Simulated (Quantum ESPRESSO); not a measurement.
# TePb (Fm-3m): what a setting does to the phonons, part 3 of 7

Which settings are enough for the phonons of TePb (Fm-3m)?

Quantum ESPRESSO 7.5; DFT LDA, scalar-relativistic, plane waves, PseudoDojo norm-conserving pseudopotentials.

So far. Step 6 (Zone-centre analysis): The rule moves no optical mode by more than 0.1 cm⁻¹. Step 7 (Modes along a direction of q (1 0 0)): The field moves one mode, from 45 to 108 cm⁻¹; the others stay. The relaxed cell has a = 6.380 Å (conventional setting).

### Step 11. Zone-centre response, cutoff 41 Ry

It starts from a fresh copy of the ground state of step 10.

File ph.in:

```
phonons
 &inputph
    prefix='x',
    outdir='./tmp',
    fildyn='s.dyn',
    tr2_ph=1.0d-18,
    epsil=.true.,
 /
0.000000000000 0.000000000000 0.000000000000
```

Launch:

```console
OMP_NUM_THREADS=1 mpirun -n 8 ph.x -nk 8 -in ph.in > ph.out
```

Output:

```text
[banners, grids, parts of the stress and lines that vanish by symmetry left out]
[banner, memory and clock lines left out]
Program PHONON v.7.5

[...]
Exchange-correlation= PW
                           (   1   4   0   0   0   0   0)
[...]
kinetic-energy cut-off    =      41.0000  Ry
     charge density cut-off    =     164.0000  Ry
     convergence threshold     =      1.0E-18
[...]
Exchange-correlation= PW
                           (   1   4   0   0   0   0   0)
[...]
q = (   0.0000000   0.0000000   0.0000000 )
     49 Sym.Ops. (with q -> -q+G )
     G cutoff =  603.9160  (  15593 G-vectors)     FFT grid: ( 36, 36, 36)
     number of k points=    29
[...]
Mode symmetry, O_h (m-3m)  point group:
[...]
Dielectric constant
[...]
End of electric fields calculation
          Dielectric constant in cartesian axis
          (      33.203488188       0.000000000       0.000000000 )
[...]
Ey  (       -0.00000       -5.49557        0.00000 )
      Ez  (       -0.00000        0.00000       -5.49557 )
           atom    2  Pb    Mean Z*:        5.78070
      Ex  (        5.78070       -0.00000       -0.00000 )
      Ey  (       -0.00000        5.78070        0.00000 )
      Ez  (       -0.00000        0.00000        5.78070 )
          Effective charges Sum: Mean:        0.28513
[...]
Effective charges (d Force / dE) in cartesian axis with asr applied:
           atom    1  Te    Mean Z*:       -5.63814
[...]
atom    2  Pb    Mean Z*:        5.63814
[...]
q = (    0.000000000   0.000000000   0.000000000 )
[...]
freq (    1) =       0.026542 [THz] =       0.885360 [cm-1]
     freq (    2) =       0.026542 [THz] =       0.885360 [cm-1]
     freq (    3) =       0.026542 [THz] =       0.885360 [cm-1]
     freq (    4) =       1.469747 [THz] =      49.025480 [cm-1]
     freq (    5) =       1.469747 [THz] =      49.025480 [cm-1]
     freq (    6) =       1.469747 [THz] =      49.025480 [cm-1]
[...]
Mode symmetry, O_h (m-3m)  point group:
     freq (   1-   3) =          0.9  [cm-1]   --> T_1u G_15  G_4- I
     freq (   4-   6) =         49.0  [cm-1]   --> T_1u G_15  G_4- I
```

The job ended after 1.8 min (8 MPI ranks of Intel Xeon at 2.70GHz, shared host; 14 min of CPU time).

### Step 12. Self-consistent run for the response, cutoff 53 Ry

File scf.in:

```
 &control
    calculation='scf',
    prefix='x',
    outdir='./tmp',
    pseudo_dir='./pseudo',
    tprnfor=.true.,
    tstress=.true.,
 /
 &system
    ibrav=2,
    celldm(1)=12.05719318,
    nat=2,
    ntyp=2,
    ecutwfc=53.0,
    occupations='fixed',
    nbnd=17,
 /
 &electrons
    conv_thr=1.0d-12,
    mixing_beta=0.7,
    electron_maxstep=100,
 /
ATOMIC_SPECIES
 Te    127.6000  Te.upf
 Pb    207.2000  Pb.upf
ATOMIC_POSITIONS crystal
 Te     0.500000000   0.500000000   0.500000000
 Pb     0.000000000   0.000000000   0.000000000
K_POINTS automatic
 8 8 8 0 0 0
```

Launch:

```console
OMP_NUM_THREADS=1 mpirun -n 8 pw.x -nk 8 -in scf.in > scf.out
```

Output:

```text
[banners, grids, parts of the stress and lines that vanish by symmetry left out]
[banner, memory and clock lines left out]
Program PWSCF v.7.5

[...]
kinetic-energy cutoff     =      53.0000  Ry
     charge density cutoff     =     212.0000  Ry
     scf convergence threshold =      1.0E-12
[...]
Exchange-correlation= SLA  PW   NOGX NOGC
                           (   1   4   0   0   0   0   0)
[...]
48 Sym. Ops., with inversion, found
[...]
number of k points=    29
[...]
End of self-consistent calculation
[...]
highest occupied, lowest unoccupied level (ev):     9.3195    9.8959
!    total energy              =    -349.75693125 Ry
[...]
convergence has been achieved in  11 iterations
[...]
atom    1 type  1   force =    -0.00000000   -0.00000000    0.00000000
     atom    2 type  2   force =     0.00000000    0.00000000   -0.00000000
     Total force =     0.000000     Total SCF correction =     0.000000
[...]
total   stress  (Ry/bohr**3)                   (kbar)     P=     -253.89
[...]
XML data file, charge density, pseudopotentials, collected wavefunctions
```

Elapsed: 8.4 s, on 8 MPI ranks.

### Step 13. Linear response at Γ, cutoff 53 Ry

It starts from a fresh copy of the ground state of step 12.

ph.in is that of step 11.

Launch:

```console
OMP_NUM_THREADS=1 mpirun -n 8 ph.x -nk 8 -in ph.in > ph.out
```

Output:

```text
[banners, grids, parts of the stress and lines that vanish by symmetry left out]
[banner, memory and clock lines left out]
Program PHONON v.7.5

[...]
Exchange-correlation= PW
                           (   1   4   0   0   0   0   0)
[...]
kinetic-energy cut-off    =      53.0000  Ry
     charge density cut-off    =     212.0000  Ry
     convergence threshold     =      1.0E-18
[...]
Exchange-correlation= PW
                           (   1   4   0   0   0   0   0)
[...]
q = (   0.0000000   0.0000000   0.0000000 )
     49 Sym.Ops. (with q -> -q+G )
     G cutoff =  780.6719  (  22995 G-vectors)     FFT grid: ( 40, 40, 40)
     number of k points=    29
[...]
Mode symmetry, O_h (m-3m)  point group:
[...]
Dielectric constant
[...]
End of electric fields calculation
          Dielectric constant in cartesian axis
          (      34.449916324      -0.000000000      -0.000000000 )
[...]
Ey  (       -0.00000       -5.87977        0.00000 )
      Ez  (       -0.00000        0.00000       -5.87977 )
           atom    2  Pb    Mean Z*:        5.83950
      Ex  (        5.83950        0.00000        0.00000 )
      Ey  (        0.00000        5.83950       -0.00000 )
      Ez  (        0.00000       -0.00000        5.83950 )
          Effective charges Sum: Mean:       -0.04027
[...]
Effective charges (d Force / dE) in cartesian axis with asr applied:
           atom    1  Te    Mean Z*:       -5.85963
[...]
atom    2  Pb    Mean Z*:        5.85963
[...]
q = (    0.000000000   0.000000000   0.000000000 )
[...]
freq (    1) =       0.006305 [THz] =       0.210316 [cm-1]
     freq (    2) =       0.006305 [THz] =       0.210316 [cm-1]
     freq (    3) =       0.006305 [THz] =       0.210316 [cm-1]
     freq (    4) =       1.343625 [THz] =      44.818504 [cm-1]
     freq (    5) =       1.343625 [THz] =      44.818504 [cm-1]
     freq (    6) =       1.343625 [THz] =      44.818504 [cm-1]
[...]
Mode symmetry, O_h (m-3m)  point group:
     freq (   1-   3) =          0.2  [cm-1]   --> T_1u G_15  G_4- I
     freq (   4-   6) =         44.8  [cm-1]   --> T_1u G_15  G_4- I
```

Run time: 2.7 min. Hardware: 8 MPI ranks; 22 min of CPU time.

### Step 14. Ground state, cutoff 66 Ry

Changes to scf.in since step 12:

```diff
@@ -13,3 +13,3 @@
     ntyp=2,
-    ecutwfc=53.0,
+    ecutwfc=66.0,
     occupations='fixed',
```

Launch:

```console
OMP_NUM_THREADS=1 mpirun -n 8 pw.x -nk 8 -in scf.in > scf.out
```

Output:

```text
[banners, grids, parts of the stress and lines that vanish by symmetry left out]
[banner, memory and clock lines left out]
Program PWSCF v.7.5

[...]
kinetic-energy cutoff     =      66.0000  Ry
     charge density cutoff     =     264.0000  Ry
     scf convergence threshold =      1.0E-12
[...]
Exchange-correlation= SLA  PW   NOGX NOGC
                           (   1   4   0   0   0   0   0)
[...]
48 Sym. Ops., with inversion, found
[...]
number of k points=    29
[...]
End of self-consistent calculation
[...]
highest occupied, lowest unoccupied level (ev):     9.3181    9.8936
!    total energy              =    -349.83932874 Ry
[...]
convergence has been achieved in  12 iterations
[...]
atom    1 type  1   force =     0.00000000    0.00000000    0.00000000
     atom    2 type  2   force =     0.00000000    0.00000000    0.00000000
     Total force =     0.000000     Total SCF correction =     0.000000
[...]
total   stress  (Ry/bohr**3)                   (kbar)     P=       -6.89
[...]
XML data file, charge density, pseudopotentials, collected wavefunctions
```

It took 14 s on 8 MPI ranks.

### Step 15. Zone-centre response, cutoff 66 Ry

It starts from a fresh copy of the ground state of step 14.

ph.in is that of step 13.

Launch:

```console
OMP_NUM_THREADS=1 mpirun -n 8 ph.x -nk 8 -in ph.in > ph.out
```

Output:

```text
[banners, grids, parts of the stress and lines that vanish by symmetry left out]
[banner, memory and clock lines left out]
Program PHONON v.7.5

[...]
Exchange-correlation= PW
                           (   1   4   0   0   0   0   0)
[...]
kinetic-energy cut-off    =      66.0000  Ry
     charge density cut-off    =     264.0000  Ry
     convergence threshold     =      1.0E-18
[...]
Exchange-correlation= PW
                           (   1   4   0   0   0   0   0)
[...]
q = (   0.0000000   0.0000000   0.0000000 )
     49 Sym.Ops. (with q -> -q+G )
     G cutoff =  972.1575  (  31879 G-vectors)     FFT grid: ( 45, 45, 45)
     number of k points=    29
[...]
Mode symmetry, O_h (m-3m)  point group:
[...]
Dielectric constant
[...]
End of electric fields calculation
          Dielectric constant in cartesian axis
          (      34.581640755       0.000000000      -0.000000000 )
[...]
Ey  (       -0.00000       -5.90162        0.00000 )
      Ez  (       -0.00000        0.00000       -5.90162 )
           atom    2  Pb    Mean Z*:        5.84583
      Ex  (        5.84583       -0.00000       -0.00000 )
      Ey  (       -0.00000        5.84583        0.00000 )
      Ez  (       -0.00000        0.00000        5.84583 )
          Effective charges Sum: Mean:       -0.05579
[...]
Effective charges (d Force / dE) in cartesian axis with asr applied:
           atom    1  Te    Mean Z*:       -5.87373
[...]
atom    2  Pb    Mean Z*:        5.87373
[...]
q = (    0.000000000   0.000000000   0.000000000 )
[...]
freq (    1) =       0.015604 [THz] =       0.520487 [cm-1]
     freq (    2) =       0.015604 [THz] =       0.520487 [cm-1]
     freq (    3) =       0.015604 [THz] =       0.520487 [cm-1]
     freq (    4) =       1.344396 [THz] =      44.844215 [cm-1]
     freq (    5) =       1.344396 [THz] =      44.844215 [cm-1]
     freq (    6) =       1.344396 [THz] =      44.844215 [cm-1]
[...]
Mode symmetry, O_h (m-3m)  point group:
     freq (   1-   3) =          0.5  [cm-1]   --> T_1u G_15  G_4- I
     freq (   4-   6) =         44.8  [cm-1]   --> T_1u G_15  G_4- I
```

The job ended after 4.1 min (8 MPI ranks).

The highest optical mode without the LO-TO term lies at 44.8 cm⁻¹, +0.0 from the run before.

### Step 16. Zone-centre response, cutoff 82 Ry

It starts from a fresh copy of the ground state of step 4.

ph.in is that of step 15.

Output:

```text
[banners, grids, parts of the stress and lines that vanish by symmetry left out]
[banner, memory and clock lines left out]
Program PHONON v.7.5

[...]
Exchange-correlation= PW
                           (   1   4   0   0   0   0   0)
[...]
kinetic-energy cut-off    =      82.0000  Ry
     charge density cut-off    =     328.0000  Ry
     convergence threshold     =      1.0E-18
[...]
Exchange-correlation= PW
                           (   1   4   0   0   0   0   0)
[...]
q = (   0.0000000   0.0000000   0.0000000 )
     49 Sym.Ops. (with q -> -q+G )
     G cutoff = 1207.8320  (  43895 G-vectors)     FFT grid: ( 50, 50, 50)
     number of k points=    29
[...]
Mode symmetry, O_h (m-3m)  point group:
[...]
Dielectric constant
[...]
End of electric fields calculation
          Dielectric constant in cartesian axis
          (      34.583054096      -0.000000000      -0.000000000 )
[...]
Ey  (        0.00000       -5.90127       -0.00000 )
      Ez  (        0.00000       -0.00000       -5.90127 )
           atom    2  Pb    Mean Z*:        5.84587
      Ex  (        5.84587        0.00000        0.00000 )
      Ey  (        0.00000        5.84587       -0.00000 )
      Ez  (        0.00000       -0.00000        5.84587 )
          Effective charges Sum: Mean:       -0.05540
[...]
Effective charges (d Force / dE) in cartesian axis with asr applied:
           atom    1  Te    Mean Z*:       -5.87357
[...]
atom    2  Pb    Mean Z*:        5.87357
[...]
q = (    0.000000000   0.000000000   0.000000000 )
[...]
freq (    1) =       0.028849 [THz] =       0.962313 [cm-1]
     freq (    2) =       0.028849 [THz] =       0.962313 [cm-1]
     freq (    3) =       0.028849 [THz] =       0.962313 [cm-1]
     freq (    4) =       1.345091 [THz] =      44.867404 [cm-1]
     freq (    5) =       1.345091 [THz] =      44.867404 [cm-1]
     freq (    6) =       1.345091 [THz] =      44.867404 [cm-1]
[...]
Mode symmetry, O_h (m-3m)  point group:
     freq (   1-   3) =          1.0  [cm-1]   --> T_1u G_15  G_4- I
     freq (   4-   6) =         44.9  [cm-1]   --> T_1u G_15  G_4- I
```

The job ended after 5 min (8 MPI ranks).

The highest optical mode without the LO-TO term lies at 44.9 cm⁻¹, +0.0 from the run before.

### Step 17. Ground state, cutoff 102 Ry

Changes to scf.in since step 14:

```diff
@@ -13,3 +13,3 @@
     ntyp=2,
-    ecutwfc=66.0,
+    ecutwfc=102.0,
     occupations='fixed',
```

Launch:

```console
OMP_NUM_THREADS=1 mpirun -n 8 pw.x -nk 8 -in scf.in > scf.out
```

Output:

```text
[banners, grids, parts of the stress and lines that vanish by symmetry left out]
[banner, memory and clock lines left out]
Program PWSCF v.7.5

[...]
kinetic-energy cutoff     =     102.0000  Ry
     charge density cutoff     =     408.0000  Ry
     scf convergence threshold =      1.0E-12
[...]
Exchange-correlation= SLA  PW   NOGX NOGC
                           (   1   4   0   0   0   0   0)
[...]
48 Sym. Ops., with inversion, found
[...]
number of k points=    29
[...]
End of self-consistent calculation
[...]
highest occupied, lowest unoccupied level (ev):     9.3179    9.8935
!    total energy              =    -349.84046975 Ry
[...]
convergence has been achieved in  12 iterations
[...]
atom    1 type  1   force =     0.00000000    0.00000000   -0.00000000
     atom    2 type  2   force =    -0.00000000   -0.00000000    0.00000000
     Total force =     0.000000     Total SCF correction =     0.000000
[...]
total   stress  (Ry/bohr**3)                   (kbar)     P=       -0.02
[...]
XML data file, charge density, pseudopotentials, collected wavefunctions
```

Wall time 30 s (8 MPI ranks).

### Step 18. Zone-centre response, cutoff 102 Ry

It starts from a fresh copy of the ground state of step 17.

ph.in is that of step 16.

Launch:

```console
OMP_NUM_THREADS=1 mpirun -n 8 ph.x -nk 8 -in ph.in > ph.out
```

Output:

```text
[banners, grids, parts of the stress and lines that vanish by symmetry left out]
[banner, memory and clock lines left out]
Program PHONON v.7.5

[...]
Exchange-correlation= PW
                           (   1   4   0   0   0   0   0)
[...]
kinetic-energy cut-off    =     102.0000  Ry
     charge density cut-off    =     408.0000  Ry
     convergence threshold     =      1.0E-18
[...]
Exchange-correlation= PW
                           (   1   4   0   0   0   0   0)
[...]
q = (   0.0000000   0.0000000   0.0000000 )
     49 Sym.Ops. (with q -> -q+G )
     G cutoff = 1502.4252  (  61143 G-vectors)     FFT grid: ( 60, 60, 60)
     number of k points=    29
[...]
Mode symmetry, O_h (m-3m)  point group:
[...]
Dielectric constant
[...]
End of electric fields calculation
          Dielectric constant in cartesian axis
          (      34.579509768       0.000000000       0.000000000 )
[...]
Ey  (       -0.00000       -5.90045        0.00000 )
      Ez  (        0.00000        0.00000       -5.90045 )
           atom    2  Pb    Mean Z*:        5.84567
      Ex  (        5.84567       -0.00000       -0.00000 )
      Ey  (       -0.00000        5.84567        0.00000 )
      Ez  (       -0.00000       -0.00000        5.84567 )
          Effective charges Sum: Mean:       -0.05478
[...]
Effective charges (d Force / dE) in cartesian axis with asr applied:
           atom    1  Te    Mean Z*:       -5.87306
[...]
atom    2  Pb    Mean Z*:        5.87306
[...]
q = (    0.000000000   0.000000000   0.000000000 )
[...]
freq (    1) =       0.031528 [THz] =       1.051666 [cm-1]
     freq (    2) =       0.031528 [THz] =       1.051666 [cm-1]
     freq (    3) =       0.031528 [THz] =       1.051666 [cm-1]
     freq (    4) =       1.344898 [THz] =      44.860970 [cm-1]
     freq (    5) =       1.344898 [THz] =      44.860970 [cm-1]
     freq (    6) =       1.344898 [THz] =      44.860970 [cm-1]
[...]
Mode symmetry, O_h (m-3m)  point group:
     freq (   1-   3) =          1.1  [cm-1]   --> T_1u G_15  G_4- I
     freq (   4-   6) =         44.9  [cm-1]   --> T_1u G_15  G_4- I
```

It took 6.7 min on 8 MPI ranks; 54 min of CPU time.

The highest optical mode without the LO-TO term lies at 44.9 cm⁻¹, -0.0 from the run before.

### Step 19. The series together: ecutwfc

No sum rule. Series, by row:

| ecutwfc (Ry) | mode 1 (cm⁻¹) | mode 2 (cm⁻¹) | mode 3 (cm⁻¹) | mode 4 (cm⁻¹) | mode 5 (cm⁻¹) | mode 6 (cm⁻¹) | mean ε∞ | pressure (GPa) | CPU time (s) |
| --- | --- | --- | --- | --- | --- | --- | --- | --- | --- |
| 29 | -2.15 | -2.15 | -2.15 | 40.7 | 40.7 | 40.7 | 27.98 | -655.1 | 521.2 |
| 41 | 0.89 | 0.89 | 0.89 | 49.03 | 49.03 | 49.03 | 33.2 | -185.2 | 907.7 |
| 53 | 0.21 | 0.21 | 0.21 | 44.82 | 44.82 | 44.82 | 34.45 | -25.39 | 1371 |
| 66 | 0.52 | 0.52 | 0.52 | 44.84 | 44.84 | 44.84 | 34.58 | -0.69 | 2051 |
| 82 | 0.96 | 0.96 | 0.96 | 44.87 | 44.87 | 44.87 | 34.58 | 0 | 2502 |
| 102 | 1.05 | 1.05 | 1.05 | 44.86 | 44.86 | 44.86 | 34.58 | 0 | 3448 |

Shifts of the modes along the series. Frequency less that of the tightest run, optical mode 1 against ecutwfc:

| ecutwfc (Ry) | frequency less that of the tightest run, optical mode 1 (cm⁻¹) |
| --- | --- |
| 29.0 | -4.16 |
| 41.0 | 4.17 |
| 53.0 | -0.04 |
| 66.0 | -0.02 |
| 82.0 | 0.01 |
| 102.0 | 0 |

The optical modes lie up to 4.2 cm⁻¹ from the reference run of the series, and 0.01 cm⁻¹ in the run next to it. These are the frequencies of ph.x before the sum rule.

### Step 20. Self-consistent run for the response, k mesh 2×2×2

Changes to scf.in since step 17:

```diff
@@ -13,3 +13,3 @@
     ntyp=2,
-    ecutwfc=102.0,
+    ecutwfc=82.0,
     occupations='fixed',
@@ -29,2 +29,2 @@
 K_POINTS automatic
- 8 8 8 0 0 0
+ 2 2 2 0 0 0
```

Launch:

```console
OMP_NUM_THREADS=1 mpirun -n 8 pw.x -nk 2 -in scf.in > scf.out
```

Output:

```text
[banners, grids, parts of the stress and lines that vanish by symmetry left out]
[banner, memory and clock lines left out]
Program PWSCF v.7.5

[...]
kinetic-energy cutoff     =      82.0000  Ry
     charge density cutoff     =     328.0000  Ry
     scf convergence threshold =      1.0E-12
[...]
Exchange-correlation= SLA  PW   NOGX NOGC
                           (   1   4   0   0   0   0   0)
[...]
48 Sym. Ops., with inversion, found
[...]
number of k points=     3
[...]
End of self-consistent calculation
[...]
highest occupied, lowest unoccupied level (ev):     9.5087    9.9094
!    total energy              =    -349.70391887 Ry
[...]
convergence has been achieved in  12 iterations
[...]
atom    1 type  1   force =    -0.00000000   -0.00000000   -0.00000000
     atom    2 type  2   force =     0.00000000    0.00000000    0.00000000
     Total force =     0.000000     Total SCF correction =     0.000000
[...]
total   stress  (Ry/bohr**3)                   (kbar)     P=       81.13
[...]
XML data file, charge density, pseudopotentials, collected wavefunctions
```

Elapsed: 3.2 s, on 8 MPI ranks.

[end of part 3 of 7]

[Host names and launcher messages were left out of these logs when they were recorded.]

[Logs are printed without paths, hosts, clocks, repeated set-up lines and the standing remarks that a program may print on its own settings, such as how far it seeks lower states.]

[Hosts, paths, dates, database ids (printed as entryN), source tags and the programs' standing remarks are cut or masked in the printed files.]
